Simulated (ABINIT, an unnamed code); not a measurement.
## TePb (Fm-3m): one start, several treatments of the self-energy

Aim: compare treatments of exchange, screening and correlation for the gap of TePb (Fm-3m).

Main program and level: ABINIT 10.8.3; PBE and many-body steps on it, plane waves.

**Experimental background.**

- Gap 0.19 eV: electronic band gap at 4 K; 4 K; bulk crystal (quoted in “Lattice Properties of PbX (X = S, Se, Te): Experimental Studies and ab initio Calculations Including Spin-Orbit Effects”, 2008, arxiv:0808.3152).

- Gap 0.37 eV: thermally activated gap from Seebeck maximum; Seebeck coefficient maximum; bulk crystal (Bridgman-grown p-type crystal, maximum near 450-500 K) (“Site-Specific Contributions to the Band Inversion in a Topological Crystalline Insulator”, 2015, arxiv:1506.06328).

- Gap 0.32 eV: direct gap at L; earlier experiment (Expt. column of Table 1); 300 K; bulk crystal (literature value) (quoted in “Electronic band structure of epitaxial PbTe (111) thin films observed by angle-resolved photoemission spectroscopy”, 2017, arxiv:1704.07516).

## (1) Set-up

Symmetry: Fm-3m, No. 225, cubic system. Conventional cell: a = 6.462 Å, b = 6.462 Å, c = 6.462 Å, α = 90.00°, β = 90.00°, γ = 90.00°. Nearest to Te lie 6 Pb at 3.23 Å. Pb has 6 Te at 3.23 Å nearest. Farther neighbours and most contacts between anions are not listed.

The cell and positions come from the Crystallography Open Database and are kept as given unless a step says otherwise. Spin-orbit coupling is left out unless a step names it.

## (2) Empty states on the mesh, 4×4×4 mesh, 687 bands

This step: ABINIT 10.8.3; DFT, PBE, plane waves, norm-conserving pseudopotentials.

The sums over transitions need many empty states on a uniform mesh; this step solves for them.

run.abi

```
acell 3*1.0 Angstrom
rprim 
  -0.000000000000 3.231000000000 3.231000000000
  3.231000000000 0.000000000000 3.231000000000
  3.231000000000 3.231000000000 0.000000000000
ntypat 2
znucl 52 82
natom 2
typat 1 2
xred 
  0.500000000000 0.500000000000 0.500000000000
  0.000000000000 0.000000000000 0.000000000000
pp_dirpath "pseudos"
pseudos "Te.upf, Pb.upf"
ecut 39
ngkpt 4 4 4
nshiftk 1
shiftk 0 0 0
kptopt 1
chksymbreak 0
iscf -2
irdden 1
istwfk *1
nband 687
nbdbuf 62
tolwfr 1e-09
nstep 60
prtvol 0
indata_prefix "in"
outdata_prefix "out"
tmpdata_prefix "tmp"
```

The run is started by

```bash
OMP_NUM_THREADS=1 mpirun -n 4 abinit run.abi > log
```

Numbers of over 12 decimals in the logs are rounded to 6 here.

Output:

```text
.Version 10.8.3 of ABINIT. v10.8.2 released Aug 2026.

 Symmetries : space group Fm -3 m (#225); Bravais cF (face-center cubic)
[... echo of the input left out ...]
== DATASET  1 ==================================================================
-   mpi_nproc: 4, omp_nthreads: 1 (-1 if OMP is not activated)

--- !DatasetInfo
iteration_state: {dtset: 1, }
dimensions: {natom: 2, nkpt: 8, mband: 687, nsppol: 1, nspinor: 1, nspden: 1, mpw: 5346, }
cutoff_energies: {ecut:  39.0, pawecutdg:  -1.0, }
[...]
9.39435    9.44447    9.50342    9.50346    9.50362    9.51627    9.52038    9.52039
   9.52064    9.53041    9.53747    9.53753    9.53767    9.59923    9.66036    9.66212
   9.66505    9.66765    9.67008    9.68169    9.68876    9.69215    9.69656
 prteigrs : prtvol=0 or 1, do not print more k-points.

== END DATASET(S) ==============================================================
================================================================================

 -outvars: echo values of variables after computation  --------
            nband         687
             nkpt           8
          spgroup         225
 [... the other variables as echoed above ...]

 Calculation completed.
```

The job ended after 13 min (4 MPI ranks of Arm Neoverse V1, shared host; peak memory 0.93 GiB).

This step gave:

| Item | Value |
| --- | --- |
| gap | 0.7388 eV |
| k of the valence top | 0.5, 0, 0 |
| k of the conduction bottom | 0.5, 0, 0 |
| least direct gap | 0.7388 eV |
| k points computed | 8 |
| lowest point of the top converged band, above the valence top | 235.8797 eV |

On this mesh the gap is 0.739 eV.

The density comes from a self-consistent run that is not shown.

## (3) Screening, 4×4×4 mesh, 268 bands, screening to 247.6 eV

The RPA dielectric matrix is built and inverted for each q.

This step: RPA screening on PBE, plane waves, norm-conserving pseudopotentials.

Edit run.abi of step 2 so:

```diff
@@ -20,10 +20,11 @@
 chksymbreak 0
-iscf -2
-irdden 1
 istwfk *1
-nband 687
-nbdbuf 62
-tolwfr 1e-09
-nstep 60
-prtvol 0
+occopt 1
+irdwfk 1
+optdriver 3
+nband 268
+ecuteps 9.1
+inclvkb 2
+awtr 1
+symchi 1
 indata_prefix "in"
```

Output:

```text
.Version 10.8.3 of ABINIT. v10.8.2 released Aug 2026.

 Symmetries : space group Fm -3 m (#225); Bravais cF (face-center cubic)
[... echo of the input left out ...]
== DATASET  1 ==================================================================
-   mpi_nproc: 4, omp_nthreads: 1 (-1 if OMP is not activated)

--- !DatasetInfo
iteration_state: {dtset: 1, }
dimensions: {natom: 2, nkpt: 8, mband: 268, nsppol: 1, nspinor: 1, nspden: 1, mpw: 5346, }
cutoff_energies: {ecut:  39.0, pawecutdg:  -1.0, }
electrons: {nelect:   4.60000000E+01, charge:   0.00000000E+00, occopt:   1.00000000E+00, tsmear:   1.00000000E-02, }

 SCREENING: Calculation of the susceptibility and dielectric matrices

 Based on a program developped by R.W. Godby, V. Olevano, G. Onida, and L. Reining.
 Incorporated in ABINIT by V. Olevano, G.-M. Rignanese, and M. Torrent.
.Using double precision arithmetic ; gwpc =  8

[... cell and pseudopotentials left out ...]
--------------------------------------------------------------------------------

 ==== K-mesh for the wavefunctions ====
 Number of points in the irreducible wedge :     8
[... list of points left out ...]
 Together with 48 symmetry operations and time-reversal symmetry
 yields    64 points in the full Brillouin Zone.

 ==== Q-mesh for the screening function ====
 Number of points in the irreducible wedge :     8
[... list of points left out ...]
 Together with 48 symmetry operations and time-reversal symmetry
 yields    64 points in the full Brillouin Zone.

 setmesh: FFT mesh size selected  =    36x   36x   36
          total number of points  =        46656

 vcoul_init : cutoff-mode = AUXILIARY_FUNCTION
 q-points for optical limit:   1
     1)      0.000010    0.000020    0.000030

- screening: taking advantage of time-reversal symmetry
- Maximum band index for partially occupied states nbvw = 23
- Remaining bands to be divided among processors   nbcw = 245
- Number of bands treated by each node ~61

 Number of electrons calculated from density =   46.0000; Expected =   46.0000
 average of density, n =  0.101046
 r_s =    1.3319
 omega_plasma =   30.6631 [eV]

 calculating chi0 at frequencies [eV] :
  1    0.000000E+00    0.000000E+00
  2    0.000000E+00    3.066308E+01

--------------------------------------------------------------------------------
  q-point number  1        q = ( 0.000000, 0.000000, 0.000000) [r.l.u.]
--------------------------------------------------------------------------------
[... chi0 elements left out ...]
 For q-point:  0.000010 0.000020 0.000030
  dielectric constant =  38.5516
  dielectric constant without local fields =  41.2420

  Average fulfillment of the sum rule on Im[epsilon] for q-point    1 :     79.84  [%]
[... wings left out ...]
  q-point number  2        q = ( 0.250000, 0.000000, 0.000000) [r.l.u.]
--------------------------------------------------------------------------------
[... chi0 elements left out ...]
  Average fulfillment of the sum rule on Im[epsilon] for q-point    2 :     86.93  [%]

 [... 6 further q-points ...]
```

The job ended after 8.4 min (4 MPI ranks; peak memory 2.7 GiB).

This step gave:

- ε∞ with local fields, on this mesh, along the program's q direction: 38.55
- the same without local fields: 41.24
- plasma frequency: 30.66 eV
- plane waves in the screening matrix: 609

Local fields lower ε∞ by 7 %.

## (4) G0W0, Godby-Needs plasmon pole

The self-energy is evaluated for the states that the input lists, and the levels follow from it, in one-shot runs by the linearised quasiparticle equation.

This step: G0W0 on PBE, plane waves, norm-conserving pseudopotentials.

Edit run.abi of step 3 so:

```diff
@@ -23,8 +23,17 @@
 irdwfk 1
-optdriver 3
+optdriver 4
 nband 268
+gwcalctyp 0
+ecutsigx 39
+symsigma 1
+nkptgw 2
+kptgw 
+  0.5000000000 0.0000000000 0.0000000000
+  0.0000000000 0.0000000000 0.0000000000
+bdgw 
+  21 26
+  21 26
 ecuteps 9.1
-inclvkb 2
-awtr 1
-symchi 1
+irdscr 1
+ppmodel 1
 indata_prefix "in"
```

Output:

```text
.Version 10.8.3 of ABINIT. v10.8.2 released Aug 2026.

 Symmetries : space group Fm -3 m (#225); Bravais cF (face-center cubic)
[... echo of the input left out ...]
== DATASET  1 ==================================================================
-   mpi_nproc: 4, omp_nthreads: 1 (-1 if OMP is not activated)

--- !DatasetInfo
iteration_state: {dtset: 1, }
dimensions: {natom: 2, nkpt: 8, mband: 268, nsppol: 1, nspinor: 1, nspden: 1, mpw: 5346, }
cutoff_energies: {ecut:  39.0, pawecutdg:  -1.0, }
electrons: {nelect:   4.60000000E+01, charge:   0.00000000E+00, occopt:   1.00000000E+00, tsmear:   1.00000000E-02, }

 SIGMA: Calculation of the GW corrections

 Based on a program developped by R.W. Godby, V. Olevano, G. Onida, and L. Reining.
 Incorporated in ABINIT by V. Olevano, G.-M. Rignanese, and M. Torrent.
.Using double precision arithmetic ; gwpc =  8

[... cell and pseudopotentials left out ...]
--------------------------------------------------------------------------------

 ==== K-mesh for the wavefunctions ====
 Number of points in the irreducible wedge :     8
[... list of points left out ...]
 Together with 48 symmetry operations and time-reversal symmetry
 yields    64 points in the full Brillouin Zone.

 ==== Q-mesh for screening function ====
 Number of points in the irreducible wedge :     8
[... list of points left out ...]
 Together with 48 symmetry operations and time-reversal symmetry
 yields    64 points in the full Brillouin Zone.

 vcoul_init : cutoff-mode = AUXILIARY_FUNCTION
 q-points for optical limit:   1
     1)      0.000010    0.000020    0.000030
 setmesh: FFT mesh size selected  =    50x   50x   50
          total number of points  =       125000

 Number of electrons calculated from density =   46.0000; Expected =   46.0000
 average of density, n =  0.101046
 r_s =    1.3319
 omega_plasma =   30.6631 [eV]

 === KS Band Gaps ===
  >>>> For spin  1
   Minimum direct gap =   0.7389 [eV], located at k-point      :   0.5000  0.0000  0.0000
   Fundamental gap    =   0.7389 [eV], Top of valence bands at :   0.5000  0.0000  0.0000
                                       Bottom of conduction at :   0.5000  0.0000  0.0000
 SIGMA fundamental parameters:
 PLASMON POLE MODEL  1
 number of plane-waves for SigmaX                 5209
 number of plane-waves for SigmaC and W            609
 number of plane-waves for wavefunctions          5209
 number of bands                                   268
 number of independent spin polarizations            1
 number of spinorial components                      1
 number of k-points in IBZ                           8
 number of q-points in IBZ                           8
 number of symmetry operations                      48
 number of k-points in BZ                           64
 number of q-points in BZ                           64
 number of frequencies for dSigma/dE                 9
 frequency step for dSigma/dE [eV]                0.25
 number of omega for Sigma on real axis              0
 max omega for Sigma on real axis  [eV]           0.00
 zcut for avoiding poles [eV]                     0.10

 EPSILON^-1 parameters (SCR file):
 dimension of the eps^-1 matrix on file            609
 dimension of the eps^-1 matrix used               609
 number of plane-waves for wavefunctions          5209
 number of bands                                   268
 number of q-points in IBZ                           8
 number of frequencies                               2
 number of real frequencies                          1
 number of imag frequencies                          1

 matrix elements of self-energy operator (all in [eV])

 Perturbative Calculation

--- !SelfEnergy_ee
iteration_state: {dtset: 1, }
kpoint     : [   0.500,    0.000,    0.000, ]
spin       : 1
KS_gap     :    0.739
QP_gap     :    0.928
Delta_QP_KS:    0.189
data: !SigmaeeData |
     Band     E0 <VxcDFT>   SigX SigC(E0)      Z dSigC/dE  Sig(E)    E-E0       E
       21   6.340 -12.692 -14.527   1.090   0.789  -0.267 -13.280  -0.588   5.753
       22   6.340 -12.692 -14.527   1.090   0.789  -0.267 -13.280  -0.588   5.753
       23   7.229 -13.010 -13.885   0.338   0.798  -0.253 -13.438  -0.428   6.801
       24   7.968 -10.337  -7.126  -3.507   0.808  -0.237 -10.576  -0.239   7.728
       25   8.507 -10.665  -7.476  -3.479   0.806  -0.241 -10.899  -0.234   8.272
       26   8.507 -10.665  -7.476  -3.479   0.806  -0.241 -10.899  -0.234   8.272

--- !SelfEnergy_ee
iteration_state: {dtset: 1, }
kpoint     : [   0.000,    0.000,    0.000, ]
spin       : 1
KS_gap     :    5.425
QP_gap     :    5.937
Delta_QP_KS:    0.512
data: !SigmaeeData |
     Band     E0 <VxcDFT>   SigX SigC(E0)      Z dSigC/dE  Sig(E)    E-E0       E
[...]
24  11.309 -11.610  -7.068  -4.655   0.791  -0.264 -11.699  -0.089  11.219
       25  11.309 -11.610  -7.068  -4.655   0.791  -0.264 -11.699  -0.089  11.219
       26  11.309 -11.610  -7.068  -4.655   0.791  -0.264 -11.699  -0.089  11.219

== END DATASET(S) ==============================================================
================================================================================

 -outvars: echo values of variables after computation  --------
           etotal      0.0000000000E+00
            nband         268
             nkpt           8
          spgroup         225
 [... the other variables as echoed above ...]

 Calculation completed.
```

Run time: 2.5 min. Hardware: 4 MPI ranks; peak memory 2.9 GiB; 10 min of CPU time.

Numbers from this step:

- G0W0 gap on the points computed: 0.9270 eV
- starting gap on the mesh: 0.7388 eV
- k of the valence top: 0.5, 0, 0
- k of the conduction bottom: 0.5, 0, 0
- Z at the valence top: 0.798
- Z at the conduction bottom: 0.808
- least direct G0W0 gap on the computed points: 0.9270 eV

The gap on the mesh goes from 0.74 eV to 0.93 eV, a correction of +0.19 eV.

## (5) G0W0, Hybertsen-Louie plasmon pole

Edit run.abi of step 4 so:

```diff
@@ -37,3 +37,3 @@
 irdscr 1
-ppmodel 1
+ppmodel 2
 indata_prefix "in"
```

Output:

```text
.Version 10.8.3 of ABINIT. v10.8.2 released Aug 2026.

 Symmetries : space group Fm -3 m (#225); Bravais cF (face-center cubic)
[... echo of the input left out ...]
== DATASET  1 ==================================================================
-   mpi_nproc: 4, omp_nthreads: 1 (-1 if OMP is not activated)

--- !DatasetInfo
iteration_state: {dtset: 1, }
dimensions: {natom: 2, nkpt: 8, mband: 268, nsppol: 1, nspinor: 1, nspden: 1, mpw: 5346, }
cutoff_energies: {ecut:  39.0, pawecutdg:  -1.0, }
electrons: {nelect:   4.60000000E+01, charge:   0.00000000E+00, occopt:   1.00000000E+00, tsmear:   1.00000000E-02, }

 SIGMA: Calculation of the GW corrections

 Based on a program developped by R.W. Godby, V. Olevano, G. Onida, and L. Reining.
 Incorporated in ABINIT by V. Olevano, G.-M. Rignanese, and M. Torrent.
.Using double precision arithmetic ; gwpc =  8

[... cell and pseudopotentials left out ...]
--------------------------------------------------------------------------------

 ==== K-mesh for the wavefunctions ====
 Number of points in the irreducible wedge :     8
[... list of points left out ...]
 Together with 48 symmetry operations and time-reversal symmetry
 yields    64 points in the full Brillouin Zone.

 ==== Q-mesh for screening function ====
 Number of points in the irreducible wedge :     8
[... list of points left out ...]
 Together with 48 symmetry operations and time-reversal symmetry
 yields    64 points in the full Brillouin Zone.

 vcoul_init : cutoff-mode = AUXILIARY_FUNCTION
 q-points for optical limit:   1
     1)      0.000010    0.000020    0.000030
 setmesh: FFT mesh size selected  =    50x   50x   50
          total number of points  =       125000

 Number of electrons calculated from density =   46.0000; Expected =   46.0000
[...]
number of omega for Sigma on real axis              0
 max omega for Sigma on real axis  [eV]           0.00
 zcut for avoiding poles [eV]                     0.10

 EPSILON^-1 parameters (SCR file):
 dimension of the eps^-1 matrix on file            609
 dimension of the eps^-1 matrix used               609
 number of plane-waves for wavefunctions          5209
 number of bands                                   268
 number of q-points in IBZ                           8
 number of frequencies                               2
 number of real frequencies                          1
 number of imag frequencies                          1

 matrix elements of self-energy operator (all in [eV])

 Perturbative Calculation

--- !SelfEnergy_ee
iteration_state: {dtset: 1, }
kpoint     : [   0.500,    0.000,    0.000, ]
spin       : 1
KS_gap     :    0.739
QP_gap     :    0.897
Delta_QP_KS:    0.158
data: !SigmaeeData |
     Band     E0 <VxcDFT>   SigX SigC(E0)      Z dSigC/dE  Sig(E)    E-E0       E
       21   6.340 -12.692 -14.527   0.598   0.855  -0.169 -13.750  -1.058   5.283
       22   6.340 -12.692 -14.527   0.598   0.855  -0.169 -13.750  -1.058   5.283
       23   7.229 -13.010 -13.885  -0.101   0.859  -0.164 -13.849  -0.838   6.391
[...]
--- !SelfEnergy_ee
iteration_state: {dtset: 1, }
kpoint     : [   0.000,    0.000,    0.000, ]
spin       : 1
KS_gap     :    5.425
QP_gap     :    6.100
Delta_QP_KS:    0.674
data: !SigmaeeData |
     Band     E0 <VxcDFT>   SigX SigC(E0)      Z dSigC/dE  Sig(E)    E-E0       E
[...]
25  11.309 -11.610  -7.068  -5.031   0.858  -0.165 -12.030  -0.419  10.889
       26  11.309 -11.610  -7.068  -5.031   0.858  -0.165 -12.030  -0.419  10.889

== END DATASET(S) ==============================================================
================================================================================

 -outvars: echo values of variables after computation  --------
           etotal      0.0000000000E+00
            nband         268
             nkpt           8
          spgroup         225
 [... the other variables as echoed above ...]

 Calculation completed.
```

Wall time 2.4 min (4 MPI ranks); peak memory 2.8 GiB.

This step gave:

```yaml
g0w0_gap_on_the_points_computed: 0.8970 eV
starting_gap_on_the_mesh: 0.7388 eV
k_of_the_valence_top: 0.5, 0, 0
k_of_the_conduction_bottom: 0.5, 0, 0
z_at_the_valence_top: 0.859
z_at_the_conduction_bottom: 0.865
least_direct_g0w0_gap_on_the_computed_points: 0.8970 eV
```

Against G0W0 in ABINIT (4×4×4 mesh, 268 bands, screening to 247.6 eV, Godby-Needs plasmon pole), the gap moves by −0.030 eV.

[end of part 1 of 2]

[Paths, hosts, dates, memory and timing lines, banners, echoed tables and standing remarks are left out of the program output.]

[Logs are printed without paths, hosts, clocks, repeated set-up lines and the standing remarks that a program may print on its own settings, such as how far it seeks lower states.]

[Runs of the session that timed out or met a known fault of the program may be left out.]

[Hosts, paths, dates, database ids (printed as entryN), source tags and the programs' standing remarks are cut or masked in the printed files.]

[G0W0 gaps are taken among the corrected bands and points alone; a level outside them can change the order at an edge.]

[Where the unnamed code stands beside ABINIT at settings called matched, ABINIT's density can come from a denser mesh and the files from another edition; pairs whose starting gaps differed by over 0.03 eV were left out, so agreement reads better than it is.]
